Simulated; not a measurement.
**Magnetic state of EuMn2P2 from several starts**

A self-consistent run ends on one state, which hangs on the start. Several orders of EuMn2P2 are therefore started and their energies compared.

Method: PBE with U = 6 eV on Eu f; plane-wave spin-polarised DFT, collinear, PAW, self-consistent single point; PAW set soft_1.

### Step 1. The structure

It takes space group P-3m1 (No. 164, trigonal). The conventional cell has a = 3.910 Å, b = 3.910 Å, c = 6.914 Å, α = 90.00°, β = 90.00°, γ = 120.00°. Eu has 6 P at 2.97 Å nearest. Nearest to Mn lie 4 P at 2.34 to 2.37 Å. Nearest to P lie 4 Mn at 2.34 to 2.37 Å and 3 Eu at 2.97 Å. Farther neighbours are not listed.

Structure file:

```cif
data_structure
_symmetry_space_group_name_H-M 'P-3m1'
_symmetry_Int_Tables_number 164
_cell_length_a 3.9099
_cell_length_b 3.9099
_cell_length_c 6.9139
_cell_angle_alpha 90.000
_cell_angle_beta 90.000
_cell_angle_gamma 120.000
_cell_volume 91.53
loop_
_atom_site_label
_atom_site_type_symbol
_atom_site_symmetry_multiplicity
_atom_site_Wyckoff_symbol
_atom_site_fract_x
_atom_site_fract_y
_atom_site_fract_z
_atom_site_occupancy
Eu1 Eu 1 a 0.00000 0.00000 0.00000 1
Mn1 Mn 2 d 0.66667 0.33333 0.61678 1
P1 P 2 d 0.66667 0.33333 0.27852 1
```

### Step 2. Order 1, typed as ferro +++

The first start has every moment pointing the same way.

File input.yaml:

```yaml
crystal:
  lattice:
    - [3.909850856, 0.0, 0.0]
    - [-1.954925428, 3.3860301663, 0.0]
    - [0.0, 0.0, 6.91392092]
  atoms:
    - { symbol: Eu, position: [0.0, 0.0, 0.0], spin: 7.0 }
    - { symbol: Mn, position: [0.66666667, 0.33333333, 0.61677629], spin: 3.5 }
    - { symbol: Mn, position: [0.33333333, 0.66666667, 0.38322371], spin: 3.5 }
    - { symbol: P, position: [0.66666667, 0.33333333, 0.2785192] }
    - { symbol: P, position: [0.33333333, 0.66666667, 0.7214808] }
magnetization:
  spin_polarized: true
kpoints:
  mp_grid: { grid: [10, 10, 6] }
hamiltonian:
  xc: pbe
  hubbard:
    sites: [{ species: Eu, l: f, u_eff: 6.0 }]
    projectors: ortho-atomic
  pseudopotentials: { kind: paw, paw: { folder: soft_1 } }
scf:
  occupations: { method: fermi_dirac, width: 0.05 }
  lower_state_search: "off"
checkpoint:
  write: ground.run
  compress: false
  write_wavefunctions: false
  write_every: 100000
```

Run with:

```bash
$ dft run input.yaml --threads 4 --pin off --max-ram 8192MiB --backend cpu --events-out ev --progress --plain --runs-dir out
```

Numbers of over 12 decimals in the logs are rounded to 6 here.

Log:

```text
Engine: dft, aarch64-unknown-linux-gnu
Pseudopotentials: kind: paw
Pseudopotential: Eu, paw, valence charge 17, recommended cutoff 420 eV (normal), soft_1/Eu.paw
Pseudopotential: Mn, paw, valence charge 15, recommended cutoff 420 eV (normal), soft_1/Mn.paw
Pseudopotential: P, paw, valence charge 5, recommended cutoff 420 eV (normal), soft_1/P.paw
Functional definition: PBE
  parameter kappa = 0.804
  parameter beta = 0.066725
  exchange = pbe_x(kappa = kappa, mu = beta*pi^2/3)
  correlation = pbe_c(beta = beta)
Crystal: 5 atoms, lattice volume = 91.533 Å³
Basis set: ecut = 420 eV, 1823 PW (Γ)
Bands: 43, of which v1, the nominal top of the filled ones, is band 29 counted from 1 (28 counted from 0)
Symmetry: 12 space group operations
Space group: P-3m1 (ITA 164), of the structure as read, at distance tolerance 4.5e-5 Å
Magnetic group: BNS 164.85 (UNI 1315), of the structure as read, at distance tolerance 4.5e-5 Å
k-points: 72 of 600
Non-local potential: Eu, projectors of the file, l = 0: 3, l = 1: 2, l = 2: 2, l = 3: 3
Non-local potential: Mn, projectors of the file, l = 0: 3, l = 1: 2, l = 2: 3, l = 3: 1
Non-local potential: P, projectors of the file, l = 0: 2, l = 1: 2, l = 2: 1
PAW form: soft (Blöchl's): semilocal exchange-correlation on the pseudo side does not see the compensation charge
PAW one-centre angular grid: Eu, 590 points (default); XC on 64 Gauss nodes
PAW one-centre angular grid: Mn, 590 points (default); XC on 64 Gauss nodes
PAW one-centre angular grid: P, 110 points (default); XC on 64 Gauss nodes
Initial density: superposition of atomic densities (chi_scale 0.1, normalization cell)
Starting moments: Σ|m| = 14 μB on 3 of 5 sites
Initial wavefunctions: pseudopotential atomic-orbital guess
Functional: x = pbe(κ = 0.804, μ = 0.219515), c = pbe(β = 0.066725)
SCF iter   1: F=—  HF=-18076.364562 eV  |F-HF|=—  |Δ(HF+E_count)|=         —  Δρ=1.90e-1 (↑1.90e-1 ↓1.49e-1)  dr2=2.81e0  dr2_m=2.37e1  M=12.950 μB ∫|m|=13.406 μB  β_m=0.30  ethr=3.10e-3  ⟨swp⟩=7.6  Hψ=27080  notcnv=0  defer=5
preconditioner: auto → Kerker (q_TF=auto, 2.521 Å⁻¹)  [metal: Δε(μ)=0.006 eV  Ē_g=9.882 eV  σ=0.050 eV  W_gap=0.03  n_scr=22 (ndim 8)  ℏωp=24.2 eV  f_vac=0.000  D(μ)=4.15/eV (n_scr^D=36)]
spin=Collinear: Kerker preconditioning applied to the charge; magnetization (m = ρ↑ − ρ↓) channel mixes plain (no charge-response kernel on spin).
SCF iter   2: F=—  HF=-18077.652152 eV  |F-HF|=—  |Δ(HF+E_count)|=    1.29e0  Δρ=1.27e-1 (↑1.27e-1 ↓1.06e-1)  dr2=1.29e0  dr2_m=1.13e1  M=12.663 μB ∫|m|=13.173 μB  β_m=0.30  ethr=3.10e-3  ⟨swp⟩=2.8  Hψ=11202  notcnv=0  defer=565
SCF iter   3: F=—  HF=-18078.260178 eV  |F-HF|=—  |Δ(HF+E_count)|=   6.08e-1  Δρ=7.99e-2 (↑7.25e-2 ↓7.99e-2)  dr2=3.46e-1  dr2_m=4.84e0  M=12.374 μB ∫|m|=12.931 μB  β_m=0.30  ethr=2.26e-3  ⟨swp⟩=3.4  Hψ=12794  notcnv=0  defer=553
SCF iter   4: F=—  HF=-18078.771789 eV  |F-HF|=—  |Δ(HF+E_count)|=   5.12e-1  Δρ=7.40e-2 (↑7.40e-2 ↓5.36e-2)  dr2=4.75e-1  dr2_m=3.40e0  M=12.405 μB ∫|m|=12.983 μB  β_m=0.30  ethr=6.07e-4  ⟨swp⟩=4.0  Hψ=13103  notcnv=0  defer=576
SCF iter   5: F=—  HF=-18078.840811 eV  |F-HF|=—  |Δ(HF+E_count)|=   6.90e-2  Δρ=4.71e-2 (↑4.71e-2 ↓3.91e-2)  dr2=9.18e-2  dr2_m=1.55e0  M=12.255 μB ∫|m|=12.858 μB  β_m=0.30  ethr=6.07e-4  ⟨swp⟩=3.2  Hψ=11533  notcnv=0  defer=558
SCF iter   6: F=—  HF=-18078.910793 eV  |F-HF|=—  |Δ(HF+E_count)|=   7.00e-2  Δρ=2.95e-2 (↑2.51e-2 ↓2.95e-2)  dr2=2.69e-2  dr2_m=6.19e-1  M=12.106 μB ∫|m|=12.724 μB  β_m=0.30  ethr=1.61e-4  ⟨swp⟩=3.5  Hψ=11478  notcnv=0  defer=539
SCF iter   7: F=—  HF=-18078.969345 eV  |F-HF|=—  |Δ(HF+E_count)|=   5.86e-2  Δρ=2.18e-2 (↑2.18e-2 ↓2.09e-2)  dr2=1.78e-3  dr2_m=3.82e-1  M=12.059 μB ∫|m|=12.683 μB  β_m=0.30  ethr=4.72e-5  ⟨swp⟩=2.3  Hψ=11057  notcnv=0  defer=536
SCF iter   8: F=—  HF=-18078.998248 eV  |F-HF|=—  |Δ(HF+E_count)|=   2.89e-2  Δρ=1.56e-2 (↑1.50e-2 ↓1.56e-2)  dr2=2.34e-3  dr2_m=1.96e-1  M=11.993 μB ∫|m|=12.623 μB  β_m=0.30  ethr=3.13e-6  ⟨swp⟩=2.3  Hψ=10518  notcnv=0  defer=536
SCF iter   9: F=—  HF=-18079.015325 eV  |F-HF|=—  |Δ(HF+E_count)|=   1.71e-2  Δρ=1.22e-2 (↑1.22e-2 ↓1.17e-2)  dr2=6.66e-4  dr2_m=1.19e-1  M=11.953 μB ∫|m|=12.588 μB  β_m=0.30  ethr=3.13e-6  ⟨swp⟩=2.3  Hψ=9968  notcnv=0  defer=528
Mixer restart at iter 9: flushing history
spin-set hold released at iteration 9 (site moments contracting): the magnetisation degrees of freedom join the quasi-Newton model from the next iteration; the mixer history was flushed
[...]
SCF iter  11: F=—  HF=-18079.040807 eV  |F-HF|=—  |Δ(HF+E_count)|=   1.56e-2  Δρ=2.39e-3 (↑1.96e-3 ↓2.39e-3)  dr2=3.04e-3  dr2_m=3.55e-3  M=11.757 μB ∫|m|=12.395 μB  β_m=0.82  ethr=9.96e-7  ⟨swp⟩=2.7  Hψ=12332  notcnv=0  defer=526
SCF iter  12: F=—  HF=-18079.042875 eV  |F-HF|=—  |Δ(HF+E_count)|=   2.07e-3  Δρ=3.47e-3 (↑3.47e-3 ↓2.90e-4)  dr2=1.19e-2  dr2_m=2.48e-3  M=11.741 μB ∫|m|=12.370 μB  β_m=0.79  ethr=9.96e-7  ⟨swp⟩=2.9  Hψ=12014  notcnv=0  defer=525
SCF iter  13: F=—  HF=-18079.042065 eV  |F-HF|=—  |Δ(HF+E_count)|=   8.11e-4  Δρ=8.88e-4 (↑8.88e-4 ↓6.59e-4)  dr2=1.85e-3  dr2_m=8.42e-5  M=11.689 μB ∫|m|=12.313 μB  β_m=0.58  ethr=9.96e-7  ⟨swp⟩=2.5  Hψ=12609  notcnv=0  defer=524
SCF iter  14: F=—  HF=-18079.041795 eV  |F-HF|=—  |Δ(HF+E_count)|=   2.69e-4  Δρ=6.05e-4 (↑6.05e-4 ↓1.59e-4)  dr2=1.98e-4  dr2_m=1.13e-4  M=11.685 μB ∫|m|=12.308 μB  β_m=0.49  ethr=9.96e-7  ⟨swp⟩=2.2  Hψ=10847  notcnv=0  defer=505
SCF iter  15: F=—  HF=-18079.041758 eV  |F-HF|=—  |Δ(HF+E_count)|=   3.75e-5  Δρ=1.35e-4 (↑1.35e-4 ↓6.82e-5)  dr2=1.44e-5  dr2_m=7.12e-6  M=11.681 μB ∫|m|=12.303 μB  β_m=0.75  ethr=3.48e-7  ⟨swp⟩=2.1  Hψ=7860  notcnv=0  defer=504
SCF iter  16: F=—  HF=-18079.041759 eV  |F-HF|=—  |Δ(HF+E_count)|=   1.52e-6  Δρ=1.86e-5 (↑1.11e-5 ↓1.86e-5)  dr2=8.17e-7  dr2_m=1.07e-7  M=11.680 μB ∫|m|=12.301 μB  β_m=0.87  ethr=2.53e-8  ⟨swp⟩=2.0  Hψ=8890  notcnv=0  defer=504
SCF iter  17: F=—  HF=-18079.041759 eV  |F-HF|=—  |Δ(HF+E_count)|=   1.24e-7  Δρ=6.76e-6 (↑6.76e-6 ↓4.85e-6)  dr2=1.77e-7  dr2_m=9.24e-9  M=11.680 μB ∫|m|=12.300 μB  β_m=0.94  ethr=1.43e-9  ⟨swp⟩=2.2  Hψ=8364  notcnv=0  defer=504
iter 18 met the thresholds in force, and the SCF goes on: an eigenvalue changes by 1.03 meV, over its tolerance of 0.50 meV (output.eigenvalues, Limitations)
SCF iter  18: F=-18079.041759 eV  HF=-18079.041759 eV  |F-HF|=4.34e-8  |Δ(HF+E_count)|=   1.56e-8  Δρ=4.66e-6 (↑4.66e-6 ↓1.67e-6)  dr2=5.92e-8  dr2_m=3.09e-9  M=11.680 μB ∫|m|=12.300 μB  β_m=0.97  ethr=1.75e-10  ⟨swp⟩=12.9  Hψ=23696  notcnv=0
SCF iter  19: F=-18079.041759 eV  HF=-18079.041759 eV  |F-HF|=3.87e-9  |Δ(HF+E_count)|=   1.53e-9  Δρ=1.33e-6 (↑1.33e-6 ↓7.41e-7)  dr2=4.80e-9  dr2_m=1.77e-10  M=11.680 μB ∫|m|=12.300 μB  ethr=1.04e-10  ⟨swp⟩=1.1  Hψ=14136  notcnv=0
SCF 1 converged in 19 iterations: F = -18079.041759 eV  dr2 = 4.80e-9
  greatest PAW one-centre occupation: 1.000 electrons in one spin orbital (limit 2), on the Mn atom at site 2 (counted from 0), in its partial waves of l = 0
SCF converged after 19 iterations
an eigenvalue changed by more than its tolerance at an iteration that met the thresholds in force, so the SCF went on 1 time: the last check found none over its tolerance
Magnetization: 11.6798 μB (34.3399 up, 22.6601 down)
Absolute magnetization: 12.3008 μB (∫|ρ↑−ρ↓|, with the PAW one-centre terms)
Spin contamination: 0.1643 ħ² per cell (⟨S²⟩ above its minimum at these occupations)
Per-site moments (μB) at R_I (Å): [(6.819626, 1.223938), (2.229669, 0.964707), (2.229669, 0.964707), (-0.116632, 0.964707), (-0.116632, 0.964707)]
Free energy (F): -18079.041759 eV
Harris-Foulkes:  -18079.041759 eV  (|F-HF|=3.87e-9)
Internal energy: -18079.012224 eV  (E = F + TS)
E sigma→0 (E₀):  -18079.026992 eV
Entropy (-TS):   -0.029535 eV (-5.907 meV/atom)
Fermi energy:    11.738614 eV
--- Per-component energies (eV) ---
  E_band       = -509.873234
  E_kinetic    = 1072.156900
  E_local      = -7413.999554  (includes V_loc(G=0)·N_el)
  E_nonlocal   = 1657.212346
  E_hartree    = 2917.732385
  E_xc         = -512.881006
  E_vxc        = -575.222465  (∫ρ·V_xc dr)
  E_hubbard    = 0.348249  (on-site DFT+U / exact-exchange correction)
  E_vhub       = -20.030228  (the Hubbard potential's part of the band-sum identity)
  E_paw        = -10238.353737  (= ΣΔE_a)
  E_vpaw       = -1065.450230  (= ΣTr[D̂ρ^β])
  E_aug_tail   = 0.000205  (compensation charges beyond the density's cutoff)
  E_ewald      = -5561.228013
  E_smearing   = -0.029535  (= −TS)
  E_closure    = 0.000000  (closes the sum)
  Σ components = -18079.041759   (vs F -18079.041759, Δ=0.00e0)
Occupation matrices written to <dir>
```

It took 22 s on 4 threads of Arm Neoverse V1, shared host; peak memory 0.76 GiB.

In the SCF lines HF is the Harris–Foulkes energy and dr2 the Hartree energy of the density residual, in eV; the loop may stop once dr2 is under the threshold and the program's other checks hold. Hψ counts applications of the Hamiltonian.

Site moment by atom:

| atom | site moment (μB) |
| --- | --- |
| Eu1 | 6.82 |
| Mn2 | 2.23 |
| Mn3 | 2.23 |
| P4 | -0.12 |
| P5 | -0.12 |

The run ends ferromagnetic, with moments up to 6.82 μB.

### Step 3. Order 2, typed as antiferro q=(0,1/2,0) +−+−+−

Wavevectors q are in fractions of the reciprocal vectors of the first cell as typed.

Now an order with opposed moments, at the same cutoff and smearing.

This order needs a doubled cell of 10 atoms.

input.yaml, the sections that differ from step 2:

```yaml
crystal:
  lattice:
    - [3.909850856, 0.0, 0.0]
    - [-3.909850856, 6.7720603326, 0.0]
    - [0.0, 0.0, 6.91392092]
  atoms:
    - { symbol: Eu, position: [0.0, 0.0, 0.0], spin: 7.0 }
    - { symbol: Eu, position: [0.0, 0.5, 0.0], spin: -7.0 }
    - { symbol: Mn, position: [0.66666667, 0.166666665, 0.61677629], spin: 3.5 }
    - { symbol: Mn, position: [0.66666667, 0.666666665, 0.61677629], spin: -3.5 }
    - { symbol: Mn, position: [0.33333333, 0.333333335, 0.38322371], spin: 3.5 }
    - { symbol: Mn, position: [0.33333333, 0.833333335, 0.38322371], spin: -3.5 }
    - { symbol: P, position: [0.66666667, 0.166666665, 0.2785192] }
    - { symbol: P, position: [0.66666667, 0.666666665, 0.2785192] }
    - { symbol: P, position: [0.33333333, 0.333333335, 0.7214808] }
    - { symbol: P, position: [0.33333333, 0.833333335, 0.7214808] }
kpoints:
  mp_grid: { grid: [10, 5, 6] }
# magnetization, hamiltonian, scf, checkpoint: as in step 2
```

Log:

```text
[...]
Crystal: 10 atoms, lattice volume = 183.065 Å³
Basis set: ecut = 420 eV, 3625 PW (Γ)
Bands: 86, of which v1, the nominal top of the filled ones, is band 57 counted from 1 (56 counted from 0)
Symmetry: 2 space group operations
[...]
k-points: 96 of 300 (time reversal used)
[...]
Starting moments: Σ|m| = 28 μB on 6 of 10 sites
Starting magnetic order: antiferromagnet; a translation exchanges its spin sublattices: spin-degenerate at every k-point
[...]
SCF iter   1: F=—  HF=-36153.232458 eV  |F-HF|=—  |Δ(HF+E_count)|=         —  Δρ=1.69e-1 (↑1.69e-1 ↓1.69e-1)  dr2=5.63e0  dr2_m=4.65e1  M=0.000 μB ∫|m|=27.277 μB  β_m=0.30  ethr=3.10e-3  ⟨swp⟩=6.2  Hψ=34779  notcnv=0  defer=154
[...]
SCF iter  19: F=-36158.025448 eV  HF=-36158.025448 eV  |F-HF|=4.04e-8  |Δ(HF+E_count)|=   9.63e-9  Δρ=2.54e-6 (↑2.54e-6 ↓2.54e-6)  dr2=4.66e-8  dr2_m=2.39e-9  M=0.000 μB ∫|m|=25.842 μB  ethr=8.77e-11  ⟨swp⟩=15.8  Hψ=50914  notcnv=0
SCF 1 converged in 19 iterations: F = -36158.025448 eV  dr2 = 4.66e-8
[...]
SCF converged after 19 iterations
Magnetization: 0.0000 μB (57.0000 up, 57.0000 down)
Absolute magnetization: 25.8443 μB (∫|ρ↑−ρ↓|, with the PAW one-centre terms)
[...]
Per-site moments (μB) at R_I (Å): [(6.818237, 1.223938), (-6.818237, 1.223938), (2.549966, 0.964707), (-2.549966, 0.964707), (2.546871, 0.964707), (-2.546871, 0.964707), (-0.044905, 0.964707), (0.044905, 0.964707), (-0.031371, 0.964707), (0.031371, 0.964707)]
Free energy (F): -36158.025448 eV
[...]
Internal energy: -36157.962366 eV  (E = F + TS)
E sigma→0 (E₀):  -36157.993907 eV
Entropy (-TS):   -0.063082 eV (-6.308 meV/atom)
Fermi energy:    11.715690 eV
[...]
Occupation matrices written to <dir>
```

Run time: 86 s. Hardware: 4 threads; peak memory 2.3 GiB.

Site moment by atom:

| atom | site moment (μB) |
| --- | --- |
| Eu1 | 6.82 |
| Eu2 | -6.82 |
| Mn3 | 2.55 |
| Mn4 | -2.55 |
| Mn5 | 2.55 |
| Mn6 | -2.55 |
| P7 | -0.04 |
| P8 | 0.04 |
| P9 | -0.03 |
| P10 | 0.03 |

The run ends antiferromagnetic, with moments up to 6.82 μB, 5.81 meV an atom above the first run in free energy.

### Step 4. Run 3 (antiferro q=(0,0,1/2) +−+−+−)

A self-consistent run from these starting moments shows which magnetic state they lead to.

This order needs a doubled cell of 10 atoms.

This run holds the same structure in another cell (b 7.820 → 3.910 Å, c 6.914 → 13.828 Å).

input.yaml, the sections that differ from step 3:

```yaml
crystal:
  lattice:
    - [3.909850856, 0.0, 0.0]
    - [-1.954925428, 3.3860301663, 0.0]
    - [0.0, 0.0, 13.82784184]
  atoms:
    - { symbol: Eu, position: [0.0, 0.0, 0.0], spin: 7.0 }
    - { symbol: Eu, position: [0.0, 0.0, 0.5], spin: -7.0 }
    - { symbol: Mn, position: [0.66666667, 0.33333333, 0.308388145], spin: 3.5 }
    - { symbol: Mn, position: [0.66666667, 0.33333333, 0.808388145], spin: -3.5 }
    - { symbol: Mn, position: [0.33333333, 0.66666667, 0.191611855], spin: 3.5 }
    - { symbol: Mn, position: [0.33333333, 0.66666667, 0.691611855], spin: -3.5 }
    - { symbol: P, position: [0.66666667, 0.33333333, 0.1392596] }
    - { symbol: P, position: [0.66666667, 0.33333333, 0.6392596] }
    - { symbol: P, position: [0.33333333, 0.66666667, 0.3607404] }
    - { symbol: P, position: [0.33333333, 0.66666667, 0.8607404] }
kpoints:
  mp_grid: { grid: [10, 10, 3] }
# magnetization, hamiltonian, scf, checkpoint: as in step 3
```

Log:

```text
[...]
Crystal: 10 atoms, lattice volume = 183.065 Å³
Basis set: ecut = 420 eV, 3623 PW (Γ)
Bands: 86, of which v1, the nominal top of the filled ones, is band 57 counted from 1 (56 counted from 0)
Symmetry: 6 space group operations
[...]
k-points: 36 of 300 (time reversal used)
[...]
Starting moments: Σ|m| = 28 μB on 6 of 10 sites
[...]
Free energy (F): -36158.142668 eV
[...]
Internal energy: -36158.085006 eV  (E = F + TS)
E sigma→0 (E₀):  -36158.113837 eV
Entropy (-TS):   -0.057662 eV (-5.766 meV/atom)
Fermi energy:    11.707088 eV
[...]
Occupation matrices written to <dir>
[key lines of the parts left out:]
SCF converged after 22 iterations
Magnetization: 0.0000 μB (57.0000 up, 57.0000 down)
```

It took 42 s on 4 threads; peak memory 1.2 GiB.

Site moment by atom:

| atom | site moment (μB) |
| --- | --- |
| Eu1 | 6.82 |
| Eu2 | -6.82 |
| Mn3 | 2.36 |
| Mn4 | -2.36 |
| Mn5 | 2.23 |
| Mn6 | -2.23 |
| P7 | -0.12 |
| P8 | 0.12 |
| P9 | -0.07 |
| P10 | 0.07 |

The run ends antiferromagnetic, with moments up to 6.82 μB, 5.91 meV an atom below the first run in free energy.

[end of part 1 of 2]

[Logs and program files are shortened in this print: banners, set-up blocks, solver, clock and traceback lines can be left out without a mark of their own.]

[Logs are printed without paths, hosts, clocks, repeated set-up lines and the standing remarks that a program may print on its own settings, such as how far it seeks lower states.]

[Hosts, paths, dates, database ids (printed as entryN), source tags and the programs' standing remarks are cut or masked in the printed files.]

[Where a cell is said to come from a database of computed structures, the database is the Materials Project.]
